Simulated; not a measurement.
**BiTeI (P3m1): G0W0 under other settings**

A base run on BiTeI (P3m1), then changed inputs.

Calculated with an electronic-structure code; G0W0 on LDA, plane waves, PAW; PAW set soft_1.

### 1. Starting point

Symmetry: P3m1, No. 156, trigonal system. The conventional cell has a = 4.339 Å, b = 4.339 Å, c = 6.854 Å, α = 90.00°, β = 90.00°, γ = 120.00°. Nearest to Bi lie 3 Te at 3.02 Å and 3 I at 3.25 Å. Nearest to Te lie 3 Bi at 3.02 Å. I has 3 Bi at 3.25 Å nearest. Farther neighbours and most contacts between anions are not listed.

Geometry: measured lattice cell, ions relaxed with LDA; the structure entry is the Materials Project's. The runs that relaxed it are not among those shown. Spin-orbit coupling is left out unless a step names it.

### 2. The base run: 6×6×2 mesh, 333 empty bands, screening to 120 eV, PAW set soft_1 files

G0W0 replaces the xc potential by the self-energy, built once from these orbitals. Only a window of levels is corrected, while the sums run over the empty bands that the input names. This step takes PAW set soft_1 files.

The input, input.yaml:

```yaml
crystal:
  lattice:
    - [4.3391, 0.0, 0.0]
    - [-2.16955, 3.757771, 0.0]
    - [0.0, 0.0, 6.854]
  atoms:
    - { symbol: Bi, position: [0.0, 0.0, 0.921036962] }
    - { symbol: Te, position: [0.6666666667, 0.3333333333, 0.6749445751] }
    - { symbol: I, position: [0.3333333333, 0.6666666667, 0.2233184529] }
kpoints:
  mp_grid: { grid: [6, 6, 2] }
hamiltonian:
  xc: lda
  pseudopotentials: { kind: paw, paw: { folder: soft_1 }, xc_functional: pbe }
scf:
  occupations: { method: fixed }
gw:
  n_empty_bands: 333
  ecut_chi: 120
  qp_bands: [v2, c2]
  qp_kpoints: band_edges
  screening: { model: contour_deformation }
```

Run with:

```sh
dft run input.yaml --threads 3 --pin off --max-ram 92160MiB --backend cuda --events-out ev --progress --plain --runs-dir out --devices 1 --max-vram 13GiB
```

Numbers of over 12 decimals in the logs are rounded to 6 here.

Log:

```text
GPUs: using 1 of 1 available (devices: 1).
Engine: dft, x86_64-unknown-linux-gnu
Pseudopotentials: kind: paw
Pseudopotential: Bi, paw, valence charge 15, recommended cutoff 420 eV (normal), soft_1/Bi.paw
Pseudopotential: Te, paw, valence charge 16, recommended cutoff 420 eV (normal), soft_1/Te.paw
Pseudopotential: I, paw, valence charge 17, recommended cutoff 420 eV (normal), soft_1/I.paw
Functional definition: SPW92
  exchange = slater_x
  correlation = pw_c
device memory: the entry about to start is reckoned to put 0.9 GiB on a device that reports 50.2 GiB free (of which the cap on the GPU budget leaves the run 13.0 GiB)
GPU FFT provider: cuFFT
GPU libraries: cuBLAS 13.8.2, cuFFT 12.4.0, cuSOLVER 12.3.4
Crystal: 3 atoms, lattice volume = 111.757 Å³
Basis set: ecut = 420 eV, 2213 PW (Γ)
Bands: 29, of which v1, the nominal top of the filled ones, is band 24 counted from 1 (23 counted from 0)
Symmetry: 6 space group operations
Space group: P3m1 (ITA 156), of the structure as read, at distance tolerance 4.8e-5 Å
k-points: 14 of 72 (time reversal used)
Non-local potential: Bi, projectors of the file, l = 0: 2, l = 1: 2, l = 2: 2, l = 3: 1
Non-local potential: Te, projectors of the file, l = 0: 2, l = 1: 2, l = 2: 2, l = 3: 1
Non-local potential: I, projectors of the file, l = 0: 2, l = 1: 2, l = 2: 2, l = 3: 1
PAW form: soft (Blöchl's): semilocal exchange-correlation on the pseudo side does not see the compensation charge
PAW frozen core: Bi, regenerated for the run's functional, and the local potential with it (the file was generated under x = pbe(κ = 0.804, μ = 0.219515), c = pbe(β = 0.066725))
PAW frozen core: Te, regenerated for the run's functional, and the local potential with it (the file was generated under x = pbe(κ = 0.804, μ = 0.219515), c = pbe(β = 0.066725))
PAW frozen core: I, regenerated for the run's functional, and the local potential with it (the file was generated under x = pbe(κ = 0.804, μ = 0.219515), c = pbe(β = 0.066725))
PAW one-centre angular grid: Bi, 590 points (default); XC on 64 Gauss nodes
PAW one-centre angular grid: Te, 590 points (default); XC on 64 Gauss nodes
PAW one-centre angular grid: I, 590 points (default); XC on 64 Gauss nodes
Initial density: superposition of atomic densities (chi_scale 0.1, normalization cell, long waves kept (reshape's long-wave potential 0.16 eV rms))
Initial wavefunctions: pseudopotential atomic-orbital guess
GPU buffer pool allocated for 43200 grid points (all kernels)
GPU transforms: local potential and band sums: pruned to the plane-wave sphere, on 30×30×45
Functional: x = slater, c = lda
SCF iter   1: F=—  HF=-26274.070321 eV  |F-HF|=—  |Δ(HF+E_count)|=         —  Δρ=4.55e-2  dr2=1.19e1  ethr=3.10e-3  ⟨swp⟩=5.0  Hψ=1507  notcnv=0  defer=33
[...]
E_vxc        = -346.279277  (∫ρ·V_xc dr)
  E_paw        = -19495.480939  (= ΣΔE_a)
  E_vpaw       = -1023.356887  (= ΣTr[D̂ρ^β])
  E_aug_tail   = -0.002174  (compensation charges beyond the density's cutoff)
  E_ewald      = -4603.092693
  E_core_change = 1.455012  (= ΣΔE_core)
  E_smearing   = -0.000000  (= −TS)
  E_closure    = 0.000000  (closes the sum)
  Σ components = -26272.032416   (vs F -26272.032416, Δ=0.00e0)
--- Band table (eV; the first three rows and the last of 14) ---
  k-point 0: bands = [... 20 lower, 5.7107, 6.1986, 6.1986, 6.2768, 8.6019, 9.1446, 9.1446, 12.9342, ... 1 higher]
  k-point 1: bands = [... 20 lower, 5.6066, 6.4222, 6.4222, 7.0369, 8.1500, 8.8585, 8.8585, 12.4898, ... 1 higher]
  k-point 2: bands = [... 20 lower, 5.1611, 6.3202, 6.3578, 6.8144, 8.6730, 9.3528, 9.3669, 12.4868, ... 1 higher]
  k-point 13: bands = [... 20 lower, 3.3696, 6.0458, 6.2733, 6.6020, 8.9993, 9.4981, 9.9593, 13.6489, ... 1 higher]
--- G₀W₀: contour deformation, 7 samples at zero and on the imaginary axis and 1 off it, 72 q-points, 333 empty bands' worth ---
  eigenvalues of the whole cell's RPA ε∞ on this k-mesh (on a slab, of 1 + 4πα/V) = 9.5593, 13.9310, 13.9310; static W/v taken at q = 0 is 0.087346
  bands read: the sum over 357 bands ends inside a degenerate multiplet in 2 slots, whose members it reads at an even weight; the widest, k=0: bands 357 to 358 (counted from 1) at 1/2 each
  gw.qp_kpoints: band_edges: 10 of 14 stored k-points solved, in 1 pass; an edge of the gap read off the rows below is read off those points alone
    valence top: of the k-points left out ik 8 came nearest to being solved in a further pass, in band 24 (counted from 1, as in the quasiparticle table): it holds the edge there only if its correction is more favourable than any solved in that band by at least 0.525 eV; those differ by 0.204 eV
    conduction bottom: of the k-points left out ik 8 came nearest to being solved in a further pass, in band 25 (counted from 1, as in the quasiparticle table): it holds the edge there only if its correction is more favourable than any solved in that band by at least 1.217 eV; those differ by 0.054 eV
    ik  band        ε_KS         Σx   Σc(E_QP)       V_xc       Z   E_QP_lin       E_QP  E_QP is
     0    23      6.1986   -15.9976     1.2537   -14.4373  0.7384     5.8898     5.8919  root
     0    24      6.2768   -15.4070     1.0783   -14.1244  0.7372     6.0715     6.0725  root
     0    25      8.6019    -9.8110    -3.3109   -13.4107  0.7645     8.8920     8.8907  root
     0    26      9.1446   -10.3296    -3.4052   -14.0489  0.7541     9.4607     9.4587  root
     1    23      6.4222   -16.2686     1.2065   -14.7430  0.7422     6.1009     6.1031  root
     1    24      7.0369   -15.1195     0.3236   -14.6499  0.7545     6.8906     6.8909  root
     1    25      8.1500   -10.0289    -3.1474   -13.4855  0.7737     8.4606     8.4592  root
     1    26      8.8585   -10.0693    -3.2400   -13.6141  0.7605     9.1648     9.1633  root
[...]
13    23      6.2733   -16.3692     1.5134   -14.5103  0.7329     5.9248     5.9278  root
    13    24      6.6020   -16.3530     1.1219   -14.9575  0.7436     6.3268     6.3283  root
    13    25      8.9993    -8.9079    -3.4777   -12.6878  0.7639     9.3031     9.3014  root
    13    26      9.4981    -9.1231    -3.7273   -13.1968  0.7581     9.8471     9.8444  root
[key lines of the parts left out:]
SCF converged after 8 iterations
Free energy (F): -26272.032416 eV
Fermi energy:    7.036900 eV
```

Run time: 30 s. Hardware: 1 × NVIDIA H100 80GB HBM3 (shared by 6 runs) with 3 threads of AMD EPYC 7R13 (Zen 3), shared host; peak memory 1.5 GiB; 38 s of CPU time.

Reading the cycles: dr2 is the Hartree energy of the density residual (eV), the measure of convergence; HF is the Harris–Foulkes estimate of the energy, which meets the free energy F at convergence.

Numbers from this step:

```yaml
bands_summed: 357
rpa_eps_infinity_on_this_mesh_eigenvalues: 9.559, 13.93, 13.93
plane_waves_in_the_screening_matrix: 313
q_points_in_the_mesh: 72
g0w0_gap_on_the_mesh: 1.568 eV
k_of_the_valence_top: 0, 0, -0.5
k_of_the_conduction_bottom: 0, 0, -0.5
starting_gap_on_the_mesh: 1.113 eV
z_at_the_valence_top: 0.7545
z_at_the_conduction_bottom: 0.7737
least_direct_g0w0_gap_on_the_computed_points: 1.568 eV
```

The gap on the mesh goes from 1.11 eV to 1.57 eV, a correction of +0.46 eV. Between the two edge states, bare exchange in place of the xc potential would open the gap by 3.93 eV, and correlation takes back 3.47 eV.

### 3. Variant: larger pair-density box

Changes to input.yaml since step 2:

```diff
@@ -17,4 +17,4 @@
 gw:
-  n_empty_bands: 333
-  ecut_chi: 120
+  n_empty_bands: 253
+  ecut_chi: 100
   qp_bands: [v2, c2]
@@ -22 +22,2 @@
   screening: { model: contour_deformation }
+  ecutfock_ratio: 2
```

Log:

```text
GPUs: using 1 of 1 available (devices: 1).
[...]
GPU FFT provider: cuFFT
GPU libraries: cuBLAS 13.8.2, cuFFT 12.4.0, cuSOLVER 12.3.4
Crystal: 3 atoms, lattice volume = 111.757 Å³
Basis set: ecut = 420 eV, 2213 PW (Γ)
Bands: 29, of which v1, the nominal top of the filled ones, is band 24 counted from 1 (23 counted from 0)
[... 1 set-up line as in the run before ...]
[...]
k-points: 14 of 72 (time reversal used)
[...]
GPU buffer pool allocated for 43200 grid points (all kernels)
[...]
SCF iter   1: F=—  HF=-26274.070321 eV  |F-HF|=—  |Δ(HF+E_count)|=         —  Δρ=4.55e-2  dr2=1.19e1  ethr=3.10e-3  ⟨swp⟩=5.0  Hψ=1507  notcnv=0  defer=33
[...]
SCF iter   8: F=-26272.032416 eV  HF=-26272.032416 eV  |F-HF|=1.61e-8  |Δ(HF+E_count)|=   4.22e-7  Δρ=6.87e-6  dr2=7.71e-8  ethr=2.08e-10  ⟨swp⟩=13.4  Hψ=2306  notcnv=0
SCF 1 converged in 8 iterations: F = -26272.032416 eV  dr2 = 7.71e-8
[...]
NSCF: frozen V_eff on 14 k-points, pencils in batches of 32, up to order 116
[...]
NSCF: frozen V_eff on 14 k-points
G₀W₀ screening: q 1/14
[... further progress lines ...]
SCF converged after 8 iterations
Free energy (F): -26272.032416 eV
[...]
Internal energy: -26272.032416 eV  (E = F + TS)
E sigma→0 (E₀):  -26272.032416 eV
Fermi energy:    7.036900 eV
[...]
--- Band table (eV; the first three rows and the last of 14) ---
  k-point 0: bands = [... 20 lower, 5.7107, 6.1986, 6.1986, 6.2768, 8.6019, 9.1446, 9.1446, 12.9342, ... 1 higher]
  k-point 1: bands = [... 20 lower, 5.6066, 6.4222, 6.4222, 7.0369, 8.1500, 8.8585, 8.8585, 12.4898, ... 1 higher]
  k-point 2: bands = [... 20 lower, 5.1611, 6.3202, 6.3578, 6.8144, 8.6730, 9.3528, 9.3669, 12.4868, ... 1 higher]
  k-point 13: bands = [... 20 lower, 3.3696, 6.0458, 6.2733, 6.6020, 8.9993, 9.4981, 9.9593, 13.6489, ... 1 higher]
[...]
0    23      6.1986   -15.9976     1.3215   -14.4373  0.7387     5.9584     5.9597  root
     0    24      6.2768   -15.4070     1.1457   -14.1244  0.7375     6.1395     6.1399  root
     0    25      8.6019    -9.8110    -3.2465   -13.4107  0.7649     8.9571     8.9550  root
     0    26      9.1446   -10.3296    -3.3381   -14.0489  0.7544     9.5287     9.5257  root
     1    23      6.4222   -16.2686     1.2777   -14.7430  0.7426     6.1729     6.1742  root
     1    24      7.0369   -15.1195     0.3963   -14.6499  0.7549     6.9636     6.9637  root
     1    25      8.1500   -10.0289    -3.0808   -13.4855  0.7741     8.5279     8.5258  root
     1    26      8.8585   -10.0693    -3.1766   -13.6141  0.7608     9.2290     9.2266  root
[...]
13    23      6.2733   -16.3692     1.5828   -14.5103  0.7333     5.9954     5.9972  root
    13    24      6.6020   -16.3530     1.1966   -14.9575  0.7440     6.4022     6.4031  root
    13    25      8.9993    -8.9079    -3.4195   -12.6878  0.7642     9.3620     9.3596  root
    13    26      9.4981    -9.1231    -3.6660   -13.1968  0.7584     9.9094     9.9057  root
```

Run time: 30 s. Hardware: 1 × NVIDIA H100 80GB HBM3 (shared by 6 runs) with 3 threads; peak memory 1.4 GiB; 42 s of CPU time.

The G0W0 gap on the mesh is 1.562 eV.

Against the base:

| setting | base | variant |
| --- | --- | --- |
| empty bands | 333 | 253 |
| screening cutoff (eV) | 120 | 100 |
| ecutfock ratio | - | 2 |

| quantity | variant | base |
| --- | --- | --- |
| starting gap on the mesh | 1.113 | 1.113 |
| G0W0 gap on the mesh | 1.562 | 1.568 |
| least direct G0W0 gap on the computed points | 1.562 | 1.568 |
| Z at the valence top | 0.755 | 0.754 |
| Z at the conduction bottom | 0.774 | 0.774 |

### 4. Results

| Property | Result |
| --- | --- |
| base | 1.57 eV, 30 s |
| larger pair-density box | 1.56 eV, 30 s |

In words: Larger pair-density box: the gap moves by −0.01 eV. The variant differs from the base in empty bands, screening cutoff and ecutfock ratio together, so the change can't be laid to one of them. All runs here use a coarse mesh and modest cutoffs; they test settings and are not final values. The 6×6×2 mesh is coarse for this cell (its supercell is 14 Å along the shortest edge). The RPA ε∞ on it, from the LDA start, is 9.56 and 13.93; such meshes misread the long-range screening, most where the gap is narrow. Where an edge is built on 6p states of lead, bismuth or thallium, scalar-relativistic gaps usually stand too wide, by a few tenths to over one eV. The many-body steps are scalar-relativistic: spin-orbit coupling is not in them.

[Paths, hosts, dates, memory and timing lines, banners, echoed tables and standing remarks are left out of the program output.]

[Logs are printed without paths, hosts, clocks, repeated set-up lines and the standing remarks that a program may print on its own settings, such as how far it seeks lower states.]

[Runs of the session that timed out or met a known fault of the program may be left out.]

[Cells called generated may have been cut or substituted from an entry of the Crystallography Open Database or the Materials Project.]

[Hosts, paths, dates, database ids (printed as entryN), source tags and the programs' standing remarks are cut or masked in the printed files.]
